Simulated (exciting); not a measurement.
Consider TlBr, space group Fm-3m.

```xyz
2
Lattice="0.0000 3.3420 3.3420 3.3420 0.0000 3.3420 3.3420 3.3420 0.0000" Properties=species:S:1:pos:R:3 pbc="T T T"
Tl    0.0000    0.0000    0.0000
Br    3.3420    3.3420    3.3420
```

Absorber: atom 2, with 6 Tl at 3.34 Å (octahedral, site symmetry m-3m). Method: exciting, all-electron LAPW+lo, LDA, exchange and screened direct term (singlet BSE), 4×4×4 shifted k points, 27 conduction bands, |G+q| up to 3 bohr⁻¹, full RPA screening with nempty = 53, Lorentzian half width 1.26 eV.

Question: Predict the Br K near-edge structure at this level.

Bound core exciton? Undecided on this mesh: the first bright state (over 5 % of the brightest) lies at 0.06 eV from the Kohn–Sham onset and at -0.27 eV from the lowest bare transition of its own mesh; weaker or dark states reach down to -0.42 eV. Maxima (height): 1.2 eV (1.00), 9.9 eV (0.60) and 15.3 eV (0.53).

Energy from the Kohn–Sham onset, core level to the lowest empty state found on the meshes used; Im ε in relative units:

| E (eV) | Im ε |
| --- | --- |
| -8.5 | 0.03 |
| -8.0 | 0.03 |
| -7.5 | 0.03 |
| -7.0 | 0.04 |
| -6.5 | 0.04 |
| -6.0 | 0.05 |
| -5.5 | 0.05 |
| -5.0 | 0.06 |
| -4.5 | 0.07 |
| -4.0 | 0.08 |
| -3.5 | 0.10 |
| -3.0 | 0.12 |
| -2.5 | 0.15 |
| -2.0 | 0.19 |
| -1.5 | 0.25 |
| -1.0 | 0.35 |
| -0.5 | 0.50 |
| 0.0 | 0.69 |
| 0.5 | 0.88 |
| 1.0 | 0.99 |
| 1.5 | 0.98 |
| 2.0 | 0.84 |
| 2.5 | 0.65 |
| 3.0 | 0.48 |
| 3.5 | 0.37 |
| 4.0 | 0.30 |
| 4.5 | 0.26 |
| 5.0 | 0.25 |
| 5.5 | 0.26 |
| 6.0 | 0.28 |
| 6.5 | 0.31 |
| 7.0 | 0.34 |
| 7.5 | 0.39 |
| 8.0 | 0.44 |
| 8.5 | 0.50 |
| 9.0 | 0.55 |
| 9.5 | 0.59 |
| 10.0 | 0.60 |
| 10.5 | 0.58 |
| 11.0 | 0.54 |
| 11.5 | 0.51 |
| 12.0 | 0.49 |
| 12.5 | 0.48 |
| 13.0 | 0.48 |
| 13.5 | 0.49 |
| 14.0 | 0.50 |
| 14.5 | 0.51 |
| 15.0 | 0.52 |
| 15.5 | 0.52 |
| 16.0 | 0.51 |
| 16.5 | 0.48 |
| 17.0 | 0.44 |
| 17.5 | 0.40 |
| 18.0 | 0.37 |
| 18.5 | 0.35 |
| 19.0 | 0.33 |
| 19.5 | 0.31 |
| 20.0 | 0.29 |
| 20.5 | 0.28 |
| 21.0 | 0.28 |

A mesh of 64 points doesn't converge binding energies, and fine structure above the first lines is partly noise of the mesh. The kernel cutoff is low for a compact core orbital, so the effect of exchange is a lower bound. The zero comes from the unshifted 4×4×4 ground-state mesh; it is exact only where the band minimum lies on that mesh. The structure is a Materials Project entry, computed there, and may be a hypothetical form.

Wall times in the study that this comes from, which may hold more runs than are used here (exciting, LDA, LAPW, TlBr, 2 atoms, k-mesh 4×4×4), all on 4 MPI ranks of Intel Xeon at 2.70GHz, shared host:

| run | empty bands | runs | wall time |
| --- | --- | --- | --- |
| SCF | – | 2 | 33 s each |
| core-level BSE | 27 | 1 | 23 min |

Each time is that of one step. Some steps read the files of earlier runs, which need not all be listed here.

[Banner, clock and machine lines of the logs are left out without a mark of their own.]

[Logs are printed without paths, hosts, clocks, repeated set-up lines and the standing remarks that a program may print on its own settings, such as how far it seeks lower states.]

[Hosts, paths, dates, database ids (printed as entryN), source tags and the programs' standing remarks are cut or masked in the printed files.]
